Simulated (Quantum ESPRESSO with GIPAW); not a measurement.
# Strain and the 17O shielding in CaO (Lime)

GIPAW runs (PBEsol, plane-wave PAW from pslibrary 1.0.0 recipes, cutoffs 55 and 330 Ry, one 7×7×7 mesh for all shielding runs; Quantum ESPRESSO with GIPAW, a patched development version; no spin-orbit coupling, no macroscopic shape term) on CaO (Lime), space group Fm-3m before straining. The cell below is strained equally along all axes, and the atoms keep their fractional coordinates.

```xyz
2
Lattice="0.0000 2.4065 2.4065 2.4065 0.0000 2.4065 2.4065 2.4065 0.0000" Properties=species:S:1:pos:R:3 pbc="T T T"
Ca    0.0000    0.0000    0.0000
O     2.4065    2.4065    2.4065
```

The cell is an entry of the Crystallography Open Database.

The bonds are those of O (atom 2; bound to Ca6). One row is withheld.

| strain (%) | mean bond (Å) | σ_iso Ca (ppm) | σ_iso O (ppm) |
| --- | --- | --- | --- |
| -2 | 2.3584 | 932.18 | -175.63 |
| -1.5 | 2.3704 | 937.69 | -172.66 |
| -1 | 2.3824 | 943.04 | -169.80 |
| 0 | 2.4065 | 953.35 | -164.49 |
| +0.5 | 2.4185 | 958.36 | -162.00 |
| +1 | 2.4306 | ? | ? |
| +2 | 2.4546 | 972.46 | -155.33 |

**Task.** Fit σ_iso of O against strain, judge whether a straight line is enough, and predict the withheld row at +1 %.

1. With n = 6: Σx = -2.000, Σy = -999.91, Σx² = 11.5000, Σxy = 388.390.

2. Slope b = (nΣxy − ΣxΣy)/(nΣx² − (Σx)²) = 5.08 ppm per %, intercept a = (Σy − bΣx)/n = -164.96 ppm.

3. Residuals (run less line), in the order of the table: -0.50, -0.08, +0.24, +0.47, +0.41, -0.54 ppm. They bend in one sense; the largest is 2.7 % of the range of σ, so a quadratic term is needed: σ = -164.48 + 5.075 x − 0.250 x², with residuals of 0.01 ppm or less.

4. At +1 % (inside the fitted range) the line gives -159.87 ppm and the parabola -159.66 ppm.

5. The run gives:

| strain (%) | mean bond (Å) | σ_iso Ca (ppm) | σ_iso O (ppm) |
| --- | --- | --- | --- |
| +1 | 2.4306 | 963.18 | -159.68 |

Prediction less run: the line misses by -0.19 ppm, the parabola by +0.02 ppm. By the parabola, a strain of +1 % changes σ of O by +4.83 ppm and one of −1 % by -5.33 ppm; the mean slope is +5.08 ppm per %, or 2.1 ppm for 0.01 Å of mean bond length. The shift moves the opposite way, scaled by the slope of a reference line. Over the table σ of Ca goes from 932.18 to 972.46 ppm. Zero strain is the database's lattice, not this functional's rest cell, and neither cutoff nor mesh was tested for the slopes. The omitted shape term, common to all sites, changes with strain too. This build of gipaw.x prints that it is not audited and that its numbers are no references by themselves. pw.x warned of eigenvalues not converged in some cycles of these runs, which then met the threshold.

Wall times in the study that this comes from, which may hold more runs than are used here (PBEsol, CaO, 2 atoms, k-mesh 7×7×7, cutoff 55 Ry), all on 4 MPI ranks of Arm Neoverse V2, shared host:

| program | run | runs | wall time |
| --- | --- | --- | --- |
| Quantum ESPRESSO's pw.x | SCF | 7 | 10 to 16 s each |
| Quantum ESPRESSO's gipaw.x | NMR shieldings | 7 | 22 to 27 s each |

Each time is that of one step. Some steps read the files of earlier runs, which need not all be listed here.

[Banner, clock, file and message-heading lines were taken out of the pw.x and gipaw.x logs.]

[Logs are printed without paths, hosts, clocks, repeated set-up lines and the standing remarks that a program may print on its own settings, such as how far it seeks lower states.]

[Hosts, paths, dates, database ids (printed as entryN), source tags and the programs' standing remarks are cut or masked in the printed files.]

[This study's Quantum ESPRESSO runs used a patched development version (8.0dev).]
